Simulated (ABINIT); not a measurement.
# Li2O (Fm-3m): G0W0 in ABINIT against the exchange cutoff

Wanted: the cheapest exchange cutoff that holds the gap of Li2O (Fm-3m).

Main program and level: ABINIT 10.8.3; LDA and many-body steps on it, plane waves.

## Step 1: The structure

The structure is cubic, space group Fm-3m (No. 225). The conventional cell has a = 4.610 Å, b = 4.610 Å, c = 4.610 Å, α = 90.00°, β = 90.00°, γ = 90.00°. Nearest to Li lie 4 O at 2.00 Å. Nearest to O lie 8 Li at 2.00 Å. Farther neighbours and most contacts between anions are not listed.

As a file:

```cif
data_structure
_symmetry_space_group_name_H-M 'P 1'
_symmetry_Int_Tables_number 1
_cell_length_a 3.2598
_cell_length_b 3.2598
_cell_length_c 3.2598
_cell_angle_alpha 60.000
_cell_angle_beta 60.000
_cell_angle_gamma 60.000
_cell_volume 24.49
loop_
_atom_site_label
_atom_site_type_symbol
_atom_site_fract_x
_atom_site_fract_y
_atom_site_fract_z
_atom_site_occupancy
Li1 Li 0.25000 0.25000 0.25000 1
Li2 Li 0.75000 0.75000 0.75000 1
O3 O 0.00000 0.00000 0.00000 1
```

The cell and positions come from the Crystallography Open Database and are kept as given unless a step says otherwise.

## Step 2: Screening, 4×4×4 mesh, 24 bands, screening to 130.6 eV

This step: ABINIT 10.8.3; RPA screening on LDA, plane waves, norm-conserving pseudopotentials.

The RPA dielectric matrix is built and inverted for each q.

Contents of run.abi:

```
acell 3*1.0 Angstrom
rprim 
  0.000000000000 2.305000000000 2.305000000000
  2.305000000000 0.000000000000 2.305000000000
  2.305000000000 2.305000000000 0.000000000000
ntypat 2
znucl 3 8
natom 3
typat 1 1 2
xred 
  0.250000000000 0.250000000000 0.250000000000
  0.750000000000 0.750000000000 0.750000000000
  0.000000000000 0.000000000000 0.000000000000
pp_dirpath "pseudos"
pseudos "Li.upf, O.upf"
ecut 36
ngkpt 4 4 4
nshiftk 1
shiftk 0 0 0
kptopt 1
chksymbreak 0
istwfk *1
occopt 1
irdwfk 1
optdriver 3
nband 24
ecuteps 4.8
inclvkb 2
awtr 1
symchi 1
indata_prefix "in"
outdata_prefix "out"
tmpdata_prefix "tmp"
```

Started as:

```console
> OMP_NUM_THREADS=1 mpirun -n 4 abinit run.abi > log
```

What it wrote:

```text
.Version 10.8.3 of ABINIT. v10.8.2 released Aug 2026.

 Symmetries : space group Fm -3 m (#225); Bravais cF (face-center cubic)
[... echo of the input left out ...]
== DATASET  1 ==================================================================
-   mpi_nproc: 4, omp_nthreads: 1 (-1 if OMP is not activated)

--- !DatasetInfo
iteration_state: {dtset: 1, }
dimensions: {natom: 3, nkpt: 8, mband: 24, nsppol: 1, nspinor: 1, nspden: 1, mpw: 1724, }
cutoff_energies: {ecut:  36.0, pawecutdg:  -1.0, }
electrons: {nelect:   1.20000000E+01, charge:   0.00000000E+00, occopt:   1.00000000E+00, tsmear:   1.00000000E-02, }

 SCREENING: Calculation of the susceptibility and dielectric matrices

 Based on a program developped by R.W. Godby, V. Olevano, G. Onida, and L. Reining.
 Incorporated in ABINIT by V. Olevano, G.-M. Rignanese, and M. Torrent.
.Using double precision arithmetic ; gwpc =  8

[... cell and pseudopotentials left out ...]
--------------------------------------------------------------------------------

 ==== K-mesh for the wavefunctions ====
 Number of points in the irreducible wedge :     8
[... list of points left out ...]
 Together with 48 symmetry operations and time-reversal symmetry
 yields    64 points in the full Brillouin Zone.

 ==== Q-mesh for the screening function ====
 Number of points in the irreducible wedge :     8
[... list of points left out ...]
 Together with 48 symmetry operations and time-reversal symmetry
 yields    64 points in the full Brillouin Zone.

 setmesh: FFT mesh size selected  =    24x   24x   24
          total number of points  =        13824

 vcoul_init : cutoff-mode = AUXILIARY_FUNCTION
 q-points for optical limit:   1
     1)      0.000010    0.000020    0.000030

- screening: taking advantage of time-reversal symmetry
- Maximum band index for partially occupied states nbvw = 6
- Remaining bands to be divided among processors   nbcw = 18
- Number of bands treated by each node ~4

 Number of electrons calculated from density =   12.0000; Expected =   12.0000
 average of density, n =  0.072601
 r_s =    1.4870
 omega_plasma =   25.9912 [eV]

 calculating chi0 at frequencies [eV] :
  1    0.000000E+00    0.000000E+00
  2    0.000000E+00    2.599121E+01

--------------------------------------------------------------------------------
  q-point number  1        q = ( 0.000000, 0.000000, 0.000000) [r.l.u.]
--------------------------------------------------------------------------------
[... chi0 elements left out ...]
 For q-point:  0.000010 0.000020 0.000030
  dielectric constant =   2.8197
  dielectric constant without local fields =   3.0526

  Average fulfillment of the sum rule on Im[epsilon] for q-point    1 :     31.96  [%]
[... wings left out ...]
  q-point number  2        q = ( 0.250000, 0.000000, 0.000000) [r.l.u.]
--------------------------------------------------------------------------------
[... chi0 elements left out ...]
  Average fulfillment of the sum rule on Im[epsilon] for q-point    2 :     55.36  [%]

 [... 6 further q-points ...]
```

Elapsed: 2.8 s, on 4 MPI ranks of Intel Xeon 6975P-C (Granite Rapids), shared host; peak memory 0.1 GiB; 10 s of CPU time.

This step gave:

```
ε∞ with local fields, on this mesh, along the program's q direction : 2.820
the same without local fields                                       : 3.053
plasma frequency                                                    : 25.99 eV
plane waves in the screening matrix                                 : 65
```

Local fields lower ε∞ by 8 %. On a Γ-centred mesh this coarse the value itself is usually too large, while a short band sum pulls it down.

## Step 3: 3.6 Ha

This step: G0W0 on LDA, plane waves, norm-conserving pseudopotentials.

Edit run.abi of step 2 so:

```diff
@@ -24,8 +24,17 @@
 irdwfk 1
-optdriver 3
+optdriver 4
 nband 24
+gwcalctyp 0
+ecutsigx 3.6
+symsigma 1
+nkptgw 2
+kptgw 
+  0.0000000000 0.0000000000 0.0000000000
+  0.5000000000 0.5000000000 0.0000000000
+bdgw 
+  4 10
+  5 9
 ecuteps 4.8
-inclvkb 2
-awtr 1
-symchi 1
+irdscr 1
+ppmodel 1
 indata_prefix "in"
```

What it wrote:

```text
.Version 10.8.3 of ABINIT. v10.8.2 released Aug 2026.

 Symmetries : space group Fm -3 m (#225); Bravais cF (face-center cubic)
[... echo of the input left out ...]
== DATASET  1 ==================================================================
-   mpi_nproc: 4, omp_nthreads: 1 (-1 if OMP is not activated)

--- !DatasetInfo
iteration_state: {dtset: 1, }
dimensions: {natom: 3, nkpt: 8, mband: 24, nsppol: 1, nspinor: 1, nspden: 1, mpw: 1724, }
cutoff_energies: {ecut:  36.0, pawecutdg:  -1.0, }
electrons: {nelect:   1.20000000E+01, charge:   0.00000000E+00, occopt:   1.00000000E+00, tsmear:   1.00000000E-02, }

 SIGMA: Calculation of the GW corrections

 Based on a program developped by R.W. Godby, V. Olevano, G. Onida, and L. Reining.
 Incorporated in ABINIT by V. Olevano, G.-M. Rignanese, and M. Torrent.
.Using double precision arithmetic ; gwpc =  8

[... cell and pseudopotentials left out ...]
--------------------------------------------------------------------------------

 ==== K-mesh for the wavefunctions ====
 Number of points in the irreducible wedge :     8
[... list of points left out ...]
 Together with 48 symmetry operations and time-reversal symmetry
 yields    64 points in the full Brillouin Zone.

 ==== Q-mesh for screening function ====
 Number of points in the irreducible wedge :     8
[... list of points left out ...]
 Together with 48 symmetry operations and time-reversal symmetry
 yields    64 points in the full Brillouin Zone.

 vcoul_init : cutoff-mode = AUXILIARY_FUNCTION
 q-points for optical limit:   1
     1)      0.000010    0.000020    0.000030
 setmesh: FFT mesh size selected  =    24x   24x   24
          total number of points  =        13824

 Number of electrons calculated from density =   12.0000; Expected =   12.0000
 average of density, n =  0.072601
 r_s =    1.4870
 omega_plasma =   25.9912 [eV]

 === KS Band Gaps ===
  >>>> For spin  1
   Minimum direct gap =   5.3066 [eV], located at k-point      :   0.0000  0.0000  0.0000
   Fundamental gap    =   4.8404 [eV], Top of valence bands at :   0.0000  0.0000  0.0000
                                       Bottom of conduction at :   0.5000  0.5000  0.0000
 SIGMA fundamental parameters:
 PLASMON POLE MODEL  1
 number of plane-waves for SigmaX                   59
 number of plane-waves for SigmaC and W             59
 number of plane-waves for wavefunctions          1687
 number of bands                                    24
 number of independent spin polarizations            1
 number of spinorial components                      1
 number of k-points in IBZ                           8
 number of q-points in IBZ                           8
 number of symmetry operations                      48
 number of k-points in BZ                           64
 number of q-points in BZ                           64
 number of frequencies for dSigma/dE                 9
 frequency step for dSigma/dE [eV]                0.25
 number of omega for Sigma on real axis              0
 max omega for Sigma on real axis  [eV]           0.00
 zcut for avoiding poles [eV]                     0.10

 EPSILON^-1 parameters (SCR file):
 dimension of the eps^-1 matrix on file             65
 dimension of the eps^-1 matrix used                59
 number of plane-waves for wavefunctions          1687
 number of bands                                    24
 number of q-points in IBZ                           8
 number of frequencies                               2
 number of real frequencies                          1
 number of imag frequencies                          1

 matrix elements of self-energy operator (all in [eV])

 Perturbative Calculation

--- !SelfEnergy_ee
iteration_state: {dtset: 1, }
kpoint     : [   0.000,    0.000,    0.000, ]
spin       : 1
KS_gap     :    5.307
QP_gap     :    6.983
Delta_QP_KS:    1.677
data: !SigmaeeData |
     Band     E0 <VxcDFT>   SigX SigC(E0)      Z dSigC/dE  Sig(E)    E-E0       E
        4   0.575 -19.074 -22.470   4.393   0.792  -0.263 -18.284   0.789   1.365
        5   0.575 -19.074 -22.470   4.393   0.792  -0.263 -18.284   0.789   1.365
        6   0.575 -19.074 -22.470   4.393   0.792  -0.263 -18.284   0.789   1.365
        7   5.882 -10.964  -4.875  -3.181   0.848  -0.179  -8.498   2.466   8.348
        8  12.234  -9.780  -3.300  -3.540   0.859  -0.165  -7.256   2.525  14.759
        9  12.234  -9.780  -3.300  -3.540   0.859  -0.165  -7.256   2.525  14.759
[...]
--- !SelfEnergy_ee
iteration_state: {dtset: 1, }
kpoint     : [   0.500,    0.500,    0.000, ]
spin       : 1
KS_gap     :    6.272
QP_gap     :    7.782
Delta_QP_KS:    1.510
data: !SigmaeeData |
     Band     E0 <VxcDFT>   SigX SigC(E0)      Z dSigC/dE  Sig(E)    E-E0       E
[...]
7   5.416  -8.711  -3.601  -3.128   0.859  -0.164  -7.008   1.703   7.119
        8  13.891 -12.976  -4.619  -3.972   0.816  -0.226  -9.399   3.577  17.468
        9  13.891 -12.976  -4.619  -3.972   0.816  -0.226  -9.399   3.577  17.468

== END DATASET(S) ==============================================================
================================================================================

 -outvars: echo values of variables after computation  --------
           etotal      0.0000000000E+00
            nband          24
             nkpt           8
          spgroup         225
 [... the other variables as echoed above ...]

 Calculation completed.
```

It took 1.9 s on 4 MPI ranks; peak memory 0.09 GiB.

Numbers from this step:

| Quantity | Value |
| --- | --- |
| G0W0 gap on the points computed | 5.754 eV |
| starting gap on the mesh | 4.840 eV |
| k of the valence top | 0, 0, 0 |
| k of the conduction bottom | 0.5, 0.5, 0 |
| Z at the valence top | 0.792 |
| Z at the conduction bottom | 0.859 |
| least direct G0W0 gap on the computed points | 6.983 eV |

## Step 4: 7.2 Ha

Edit run.abi of step 3 so:

```diff
@@ -27,3 +27,3 @@
 gwcalctyp 0
-ecutsigx 3.6
+ecutsigx 7.2
 symsigma 1
```

What it wrote:

```text
.Version 10.8.3 of ABINIT. v10.8.2 released Aug 2026.

 Symmetries : space group Fm -3 m (#225); Bravais cF (face-center cubic)
[... echo of the input left out ...]
== DATASET  1 ==================================================================
-   mpi_nproc: 4, omp_nthreads: 1 (-1 if OMP is not activated)

--- !DatasetInfo
iteration_state: {dtset: 1, }
dimensions: {natom: 3, nkpt: 8, mband: 24, nsppol: 1, nspinor: 1, nspden: 1, mpw: 1724, }
cutoff_energies: {ecut:  36.0, pawecutdg:  -1.0, }
electrons: {nelect:   1.20000000E+01, charge:   0.00000000E+00, occopt:   1.00000000E+00, tsmear:   1.00000000E-02, }

 SIGMA: Calculation of the GW corrections

 Based on a program developped by R.W. Godby, V. Olevano, G. Onida, and L. Reining.
 Incorporated in ABINIT by V. Olevano, G.-M. Rignanese, and M. Torrent.
.Using double precision arithmetic ; gwpc =  8

[... cell and pseudopotentials left out ...]
--------------------------------------------------------------------------------

 ==== K-mesh for the wavefunctions ====
 Number of points in the irreducible wedge :     8
[... list of points left out ...]
 Together with 48 symmetry operations and time-reversal symmetry
 yields    64 points in the full Brillouin Zone.

 ==== Q-mesh for screening function ====
 Number of points in the irreducible wedge :     8
[... list of points left out ...]
 Together with 48 symmetry operations and time-reversal symmetry
 yields    64 points in the full Brillouin Zone.

 vcoul_init : cutoff-mode = AUXILIARY_FUNCTION
 q-points for optical limit:   1
     1)      0.000010    0.000020    0.000030
 setmesh: FFT mesh size selected  =    24x   24x   24
          total number of points  =        13824

 Number of electrons calculated from density =   12.0000; Expected =   12.0000
[...]
number of omega for Sigma on real axis              0
 max omega for Sigma on real axis  [eV]           0.00
 zcut for avoiding poles [eV]                     0.10

 EPSILON^-1 parameters (SCR file):
 dimension of the eps^-1 matrix on file             65
 dimension of the eps^-1 matrix used                65
 number of plane-waves for wavefunctions          1687
 number of bands                                    24
 number of q-points in IBZ                           8
 number of frequencies                               2
 number of real frequencies                          1
 number of imag frequencies                          1

 matrix elements of self-energy operator (all in [eV])

 Perturbative Calculation

--- !SelfEnergy_ee
iteration_state: {dtset: 1, }
kpoint     : [   0.000,    0.000,    0.000, ]
spin       : 1
KS_gap     :    5.307
QP_gap     :    7.418
Delta_QP_KS:    2.111
data: !SigmaeeData |
     Band     E0 <VxcDFT>   SigX SigC(E0)      Z dSigC/dE  Sig(E)    E-E0       E
        4   0.575 -19.074 -23.954   4.407   0.791  -0.264 -19.448  -0.375   0.201
        5   0.575 -19.074 -23.954   4.407   0.791  -0.264 -19.448  -0.375   0.201
        6   0.575 -19.074 -23.954   4.407   0.791  -0.264 -19.448  -0.375   0.201
[...]
--- !SelfEnergy_ee
iteration_state: {dtset: 1, }
kpoint     : [   0.500,    0.500,    0.000, ]
spin       : 1
KS_gap     :    6.272
QP_gap     :    8.506
Delta_QP_KS:    2.233
data: !SigmaeeData |
     Band     E0 <VxcDFT>   SigX SigC(E0)      Z dSigC/dE  Sig(E)    E-E0       E
[...]
8  13.891 -12.976  -5.501  -3.972   0.815  -0.227 -10.120   2.856  16.747
        9  13.891 -12.976  -5.501  -3.972   0.815  -0.227 -10.120   2.856  16.747

== END DATASET(S) ==============================================================
================================================================================

 -outvars: echo values of variables after computation  --------
           etotal      0.0000000000E+00
            nband          24
             nkpt           8
          spgroup         225
 [... the other variables as echoed above ...]

 Calculation completed.
```

Wall time 2 s (4 MPI ranks); peak memory 0.09 GiB; 6.8 s of CPU time.

Numbers from this step:

- G0W0 gap on the points computed: 6.735 eV
- starting gap on the mesh: 4.840 eV
- k of the valence top: 0, 0, 0
- k of the conduction bottom: 0.5, 0.5, 0
- Z at the valence top: 0.791
- Z at the conduction bottom: 0.859
- least direct G0W0 gap on the computed points: 7.418 eV

(Part 1 of 2 ends here.)

[Paths, hosts, dates, memory and timing lines, banners, echoed tables and standing remarks are left out of the program output.]

[Logs are printed without paths, hosts, clocks, repeated set-up lines and the standing remarks that a program may print on its own settings, such as how far it seeks lower states.]

[Runs of the session that timed out or met a known fault of the program may be left out.]

[Hosts, paths, dates, database ids (printed as entryN), source tags and the programs' standing remarks are cut or masked in the printed files.]

[G0W0 gaps are taken among the corrected bands and points alone; a level outside them can change the order at an edge.]

[Where the unnamed code stands beside ABINIT at settings called matched, ABINIT's density can come from a denser mesh and the files from another edition; pairs whose starting gaps differed by over 0.03 eV were left out, so agreement reads better than it is.]
